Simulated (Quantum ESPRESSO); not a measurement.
## Magnetic state of DyMg3 from several starts

Does DyMg3 prefer parallel or opposed moments, or none?

Program: Quantum ESPRESSO 7.5. Level of theory: PBE with U = 3.6 eV on Dy f (atomic projectors); plane waves with SSSP 1.3 efficiency PBE potentials, no spin-orbit coupling. Results are calculated unless marked as measured.

### 1. Starting point

Symmetry: Fm-3m, No. 225, cubic system. Conventional cell: a = 7.267 Å, b = 7.267 Å, c = 7.267 Å, α = 90.00°, β = 90.00°, γ = 90.00°. Nearest to Dy lie 8 Mg at 3.15 Å. Nearest to Mg lie 8 Mg at 3.15 Å. Mg has 4 Dy at 3.15 Å and 4 Mg at 3.15 Å nearest. Farther neighbours are not listed.

Coordinates:

```cif
data_structure
_symmetry_space_group_name_H-M 'P 1'
_symmetry_Int_Tables_number 1
_cell_length_a 5.1385
_cell_length_b 5.1385
_cell_length_c 5.1385
_cell_angle_alpha 60.000
_cell_angle_beta 60.000
_cell_angle_gamma 60.000
_cell_volume 95.94
loop_
_atom_site_label
_atom_site_type_symbol
_atom_site_fract_x
_atom_site_fract_y
_atom_site_fract_z
_atom_site_occupancy
Dy1 Dy 0.00000 0.00000 0.00000 1
Mg2 Mg 0.50000 0.50000 0.50000 1
Mg3 Mg 0.25000 0.25000 0.25000 1
Mg4 Mg 0.75000 0.75000 0.75000 1
```

The cell comes from the Crystallography Open Database.

### 2. Run 1 (ferro +)

The signs are those of the starting moments on the seeded atoms, the atoms that are given a moment.

The input, pw.in:

```
&CONTROL
  calculation = 'scf'
  prefix = 'pwscf'
  outdir = './tmp'
  pseudo_dir = './pseudo'
  disk_io = 'nowf'
/
&SYSTEM
  ibrav = 0
  nat = 4
  ntyp = 2
  ecutwfc = 50
  ecutrho = 400
  nbnd = 23
  occupations = 'smearing'
  smearing = 'fd'
  degauss = 0.00734986
  nspin = 2
  starting_magnetization(1) = 0.25
  starting_magnetization(2) = 0
/
&ELECTRONS
  conv_thr = 8d-09
  electron_maxstep = 150
  mixing_beta = 0.3
/
ATOMIC_SPECIES
Dy    162.5000 Dy.paw.z_20.atompaw.wentzcovitch.v1.2.upf
Mg     24.3050 Mg.pbe-n-kjpaw_psl.0.3.0.UPF
CELL_PARAMETERS angstrom
   0.0000000000    3.6335000000    3.6335000000
   3.6335000000    0.0000000000    3.6335000000
   3.6335000000    3.6335000000    0.0000000000
ATOMIC_POSITIONS crystal
Dy      0.0000000000    0.0000000000    0.0000000000
Mg      0.5000000000    0.5000000000    0.5000000000
Mg      0.2500000000    0.2500000000    0.2500000000
Mg      0.7500000000    0.7500000000    0.7500000000
K_POINTS automatic
6 6 6 0 0 0
HUBBARD {atomic}
U Dy-4f 3.6000
```

On the command line:

```
OMP_NUM_THREADS=1 mpirun -n 4 pw.x -nk 4 -in pw.in > pw.out
```

Log:

```text
Program PWSCF v.7.5 starts

     file Dy.paw.z_20.atompaw.wentzcovitch.v1.2.upf: wavefunction(s)  6S 0P 5D 0D 4F 0F renormalized
     file Mg.pbe-n-kjpaw_psl.0.3.0.UPF: wavefunction(s)  3S renormalized
     Message from routine setup:
     using ibrav=0 with symmetry is DISCOURAGED, use correct ibrav instead

     K-points division:     npool     =       4
     Subspace diagonalization in iterative solution of the eigenvalue problem:

     G-vector sticks info
     --------------------
     sticks:   dense  smooth     PW     G-vecs:    dense   smooth      PW
     Sum        2587    1285    379                87555    30923    4909

     Using Slab Decomposition

     bravais-lattice index     =            0
     lattice parameter (alat)  =       9.7104  a.u.
     unit-cell volume          =     647.4438 (a.u.)^3
     number of atoms/cell      =            4
     number of atomic types    =            2
     number of electrons       =        26.00
     number of Kohn-Sham states=           23
     kinetic-energy cutoff     =      50.0000  Ry
     charge density cutoff     =     400.0000  Ry
     scf convergence threshold =      8.0E-09
     mixing beta               =       0.3000
     number of iterations used =            8  plain     mixing
     Exchange-correlation= SLA  PW   PBX  PBC
                           (   1   4   3   4   0   0   0)
     Hubbard projectors: atomic
     Hubbard parameters of DFT+U (Dudarev formulation) in eV:
     U(Dy-4f) =  3.6000

     Internal variables: lda_plus_u =T, lda_plus_u_kind = 0

     Internal variables: orbital_resolved =F, hub_pot_fix =F, apply_U = F

     celldm(1)=   9.710443  celldm(2)=   0.000000  celldm(3)=   0.000000
     celldm(4)=   0.000000  celldm(5)=   0.000000  celldm(6)=   0.000000

     crystal axes: (cart. coord. in units of alat)
               a(1) = (   0.000000   0.707107   0.707107 )
               a(2) = (   0.707107   0.000000   0.707107 )
               a(3) = (   0.707107   0.707107   0.000000 )

     reciprocal axes: (cart. coord. in units 2 pi/alat)
               b(1) = ( -0.707107  0.707107  0.707107 )
               b(2) = (  0.707107 -0.707107  0.707107 )
               b(3) = (  0.707107  0.707107 -0.707107 )

     PseudoPot. # 1 for Dy read from file:
     Dy.paw.z_20.atompaw.wentzcovitch.v1.2.upf
     Pseudo is Projector augmented-wave + core cor, Zval = 20.0
     Generated using ATOMPAW code
     Shape of augmentation charge: BESSEL
     Using radial grid of 1112 points,  8 beta functions with:
                l(1) =   0
                l(2) =   0
                l(3) =   1
                l(4) =   1
                l(5) =   2
                l(6) =   2
                l(7) =   3
                l(8) =   3
     Q(r) pseudized with 0 coefficients

     PseudoPot. # 2 for Mg read from file:
     Mg.pbe-n-kjpaw_psl.0.3.0.UPF
     Pseudo is Projector augmented-wave + core cor, Zval =  2.0
     Generated using "atomic" code by A. Dal Corso  v.5.0.99 svn rev. 10869
     Shape of augmentation charge: PSQ
     Using radial grid of 1129 points,  4 beta functions with:
                l(1) =   0
                l(2) =   0
                l(3) =   1
                l(4) =   1
     Q(r) pseudized with 0 coefficients

     atomic species   valence    mass     pseudopotential
     Dy               20.00   162.50000     Dy( 1.00)
     Mg                2.00    24.30500     Mg( 1.00)

     Starting magnetic structure
     atomic species   magnetization
     Dy              0.250
     Mg              0.000

     48 Sym. Ops., with inversion, found

   Cartesian axes

     site n.     atom                  positions (alat units)
         1        Dy     tau(   1) = (   0.0000000   0.0000000   0.0000000  )
         2        Mg     tau(   2) = (   0.7071068   0.7071068   0.7071068  )
         3        Mg     tau(   3) = (   0.3535534   0.3535534   0.3535534  )
         4        Mg     tau(   4) = (   1.0606602   1.0606602   1.0606602  )

     number of k points=    16  Fermi-Dirac smearing, width (Ry)=  0.0073
                       cart. coord. in units 2pi/alat
        k(    1) = (   0.0000000   0.0000000   0.0000000), wk =   0.0046296
        k(    2) = (   0.1178511   0.1178511  -0.1178511), wk =   0.0370370
        k(    3) = (   0.2357023   0.2357023  -0.2357023), wk =   0.0370370
        k(    4) = (  -0.3535534  -0.3535534   0.3535534), wk =   0.0185185
        k(    5) = (   0.2357023   0.0000000  -0.0000000), wk =   0.0277778
        [... 11 further k-points ...]

     Dense  grid:    87555 G-vectors     FFT dimensions: (  64,  64,  64)

     Smooth grid:    30923 G-vectors     FFT dimensions: (  45,  45,  45)

     Generating pointlists ...
     new r_m :   0.2526 (alat units)  2.4529 (a.u.) for type    1
     new r_m :   0.2526 (alat units)  2.4529 (a.u.) for type    2

     Initial potential from superposition of free atoms

     starting charge      25.9934, renormalised to      26.0000

     STARTING HUBBARD OCCUPATIONS:

     =================== HUBBARD OCCUPATIONS ===================
     ------------------------ ATOM    1 ------------------------
     Tr[ns(  1)] (up, down, total) =   7.00000  2.00000  9.00000
     Atomic magnetic moment for atom   1 =   5.00000
     [... lines left out ...]
     Number of occupied Hubbard levels =    9.0000

     Atomic wfc used for Hubbard projectors are NOT orthogonalized

     Starting wfcs are   44 randomized atomic wfcs
     Checking if some PAW data can be deallocated...

     Self-consistent Calculation

     iteration #  1     ecut=    50.00 Ry     beta= 0.30
     Davidson diagonalization with overlap
     ethr =  1.00E-02,  avg # of iterations =  3.9

     =================== HUBBARD OCCUPATIONS ===================
     ------------------------ ATOM    1 ------------------------
     Tr[ns(  1)] (up, down, total) =   7.01222  5.99114 13.00336
     Atomic magnetic moment for atom   1 =   1.02108
     [... lines left out ...]
     Number of occupied Hubbard levels =   13.0034

     total energy              =    -872.64060117 Ry
     estimated scf accuracy    <       8.39702958 Ry

     total magnetization       =     1.32 Bohr mag/cell
     absolute magnetization    =     1.32 Bohr mag/cell

     iteration #  2     ecut=    50.00 Ry     beta= 0.30
     Davidson diagonalization with overlap
     ethr =  1.00E-02,  avg # of iterations =  6.1

     total energy              =    -876.47756447 Ry
     estimated scf accuracy    <      76.68336052 Ry

     total magnetization       =     0.88 Bohr mag/cell
     absolute magnetization    =     0.89 Bohr mag/cell

     iteration #  3     ecut=    50.00 Ry     beta= 0.30
     Davidson diagonalization with overlap
     ethr =  1.00E-02,  avg # of iterations =  3.4

     total energy              =    -877.59500661 Ry
     estimated scf accuracy    <       8.36693574 Ry

     total magnetization       =     6.93 Bohr mag/cell
     absolute magnetization    =     6.93 Bohr mag/cell

     [... further iterations left out ...]

     iteration # 35     ecut=    50.00 Ry     beta= 0.30
     Davidson diagonalization with overlap
     ethr =  7.10E-10,  avg # of iterations =  1.4

     total energy              =    -878.06606593 Ry
     estimated scf accuracy    <       0.00000076 Ry

     total magnetization       =     4.54 Bohr mag/cell
     absolute magnetization    =     4.64 Bohr mag/cell

     iteration # 36     ecut=    50.00 Ry     beta= 0.30
     Davidson diagonalization with overlap
     ethr =  7.10E-10,  avg # of iterations =  2.0

     total energy              =    -878.06606596 Ry
     estimated scf accuracy    <       0.00000010 Ry

     total magnetization       =     4.54 Bohr mag/cell
     absolute magnetization    =     4.64 Bohr mag/cell

     iteration # 37     ecut=    50.00 Ry     beta= 0.30
     Davidson diagonalization with overlap
     ethr =  3.74E-10,  avg # of iterations =  1.5

     total energy              =    -878.06606597 Ry
     estimated scf accuracy    <       0.00000002 Ry

     total magnetization       =     4.54 Bohr mag/cell
     absolute magnetization    =     4.64 Bohr mag/cell

     iteration # 38     ecut=    50.00 Ry     beta= 0.30
     Davidson diagonalization with overlap
     ethr =  6.17E-11,  avg # of iterations =  5.1

     Magnetic moment per site  (integrated on atomic sphere of radius R)
     atom   1 (R=0.253)  charge= 18.0276  magn=  4.5152
     atom   2 (R=0.253)  charge=  1.0537  magn= -0.0218
     atom   3 (R=0.253)  charge=  1.1244  magn=  0.0004
     atom   4 (R=0.253)  charge=  1.1244  magn=  0.0004

     End of self-consistent calculation

     =================== HUBBARD OCCUPATIONS ===================
     ------------------------ ATOM    1 ------------------------
     Tr[ns(  1)] (up, down, total) =   7.00106  2.53950  9.54057
     Atomic magnetic moment for atom   1 =   4.46156
     [... lines left out ...]
     Number of occupied Hubbard levels =    9.5406

     [... lines left out ...]
     the Fermi energy is     6.6580 ev

!    total energy              =    -878.06606597 Ry
     total all-electron energy =     -1979.228692 Ry
     estimated scf accuracy    <          1.5E-09 Ry
     smearing contrib. (-TS)   =      -0.01226813 Ry
     internal energy E=F+TS    =    -878.05379784 Ry

     The total energy is F=E-TS. E is the sum of the following terms:
     one-electron contribution =    -248.35075951 Ry
     hartree contribution      =     131.25281226 Ry
     xc contribution           =     -32.93250451 Ry
     ewald contribution        =    -154.81367299 Ry
     Hubbard energy            =       0.05270764 Ry
     one-center paw contrib.   =    -573.26238074 Ry

     total magnetization       =     4.54 Bohr mag/cell
     absolute magnetization    =     4.64 Bohr mag/cell

     convergence has been achieved in  38 iterations

=------------------------------------------------------------------------------=
   JOB DONE.
=------------------------------------------------------------------------------=
```

The job ended after 2.4 min (4 MPI ranks of Arm Neoverse V1, shared host; peak memory 1.3 GiB).

Spin moment in the atom's sphere by atom:

```csv
atom,spin moment in the atom's sphere (μB)
Dy1,4.52
Mg2,-0.02
Mg3,0.00
Mg4,0.00
```

This step gave:

* smearing term TS: 0.1669 eV
* magnetization: 4.537 μB
* absolute magnetization: 4.64 μB
* final state: ferromagnetic

### 3. Run 2, typed as antiferro q=(0,1/2,1/2) +−

This order needs a doubled cell of 8 atoms. The wavevector q is in fractions of the reciprocal vectors of the crystal's primitive cell, as the cells of these inputs are built from it; moments change sign between cells as cos(2π q·R).

The input, pw.in:

```
&CONTROL
  calculation = 'scf'
  prefix = 'pwscf'
  outdir = './tmp'
  pseudo_dir = './pseudo'
  disk_io = 'nowf'
/
&SYSTEM
  ibrav = 0
  nat = 8
  ntyp = 3
  ecutwfc = 50
  ecutrho = 400
  nbnd = 37
  occupations = 'smearing'
  smearing = 'fd'
  degauss = 0.00734986
  nspin = 2
  starting_magnetization(1) = 0.25
  starting_magnetization(2) = -0.25
  starting_magnetization(3) = 0
/
&ELECTRONS
  conv_thr = 1.6d-08
  electron_maxstep = 150
  mixing_beta = 0.3
/
ATOMIC_SPECIES
Dy1   162.5000 Dy.paw.z_20.atompaw.wentzcovitch.v1.2.upf
Dy2   162.5000 Dy.paw.z_20.atompaw.wentzcovitch.v1.2.upf
Mg     24.3050 Mg.pbe-n-kjpaw_psl.0.3.0.UPF
CELL_PARAMETERS angstrom
   0.0000000000    3.6335000000    3.6335000000
   7.2670000000    0.0000000000    7.2670000000
   7.2670000000    3.6335000000    3.6335000000
ATOMIC_POSITIONS crystal
Dy1     0.0000000000    0.0000000000    0.0000000000
Dy2     0.0000000000    0.5000000000    0.0000000000
Mg      0.5000000000    0.0000000000    0.5000000000
Mg      0.5000000000    0.5000000000    0.5000000000
Mg      0.2500000000    0.0000000000    0.2500000000
Mg      0.2500000000    0.5000000000    0.2500000000
Mg      0.7500000000    0.0000000000    0.7500000000
Mg      0.7500000000    0.5000000000    0.7500000000
K_POINTS automatic
6 3 6 0 0 0
HUBBARD {atomic}
U Dy1-4f 3.6000
U Dy2-4f 3.6000
```

Log:

```text
     [... lines left out ...]
Program PWSCF v.7.5 starts
     [... lines left out ...]
     number of atoms/cell      =            8
     [... lines left out ...]
     number of electrons       =        52.00
     number of Kohn-Sham states=           37
     kinetic-energy cutoff     =      50.0000  Ry
     charge density cutoff     =     400.0000  Ry
     scf convergence threshold =      1.6E-08
     [... lines left out ...]
     16 Sym. Ops., with inversion, found
     [... lines left out ...]
     number of k points=    20  Fermi-Dirac smearing, width (Ry)=  0.0073
     [... lines left out ...]
     iteration #104     ecut=    50.00 Ry     beta= 0.30
     [... lines left out ...]
[key lines of the parts left out:]
total energy              =   -1756.16169132 Ry
total magnetization       =    -0.13 Bohr mag/cell
```

The job ended after 26 min (4 MPI ranks; peak memory 2.6 GiB).

Residual by cycle:

cycle, log10 residual and a bar from the least value:
```
        1        2.3 ##############################
       10        1.9 ###########################
       20        1.0 #####################
       29        0.7 ###################
       38       -1.6 ###
       47       -2.1 
       57       -0.3 ############
       66       -0.9 ########
       75       -0.8 ########
       84       -0.7 ##########
       94       -0.3 ############
      103       -0.8 #########
```

The run was cut off at its time limit.

After 103 cycles the residual stands at 0.16.

[end of part 1 of 2]

[Logs and program files are shortened in this print: banners, set-up blocks, solver, clock and traceback lines can be left out without a mark of their own.]

[Logs are printed without paths, hosts, clocks, repeated set-up lines and the standing remarks that a program may print on its own settings, such as how far it seeks lower states.]

[Hosts, paths, dates, database ids (printed as entryN), source tags and the programs' standing remarks are cut or masked in the printed files.]

[Where a cell is said to come from a database of computed structures, the database is the Materials Project.]
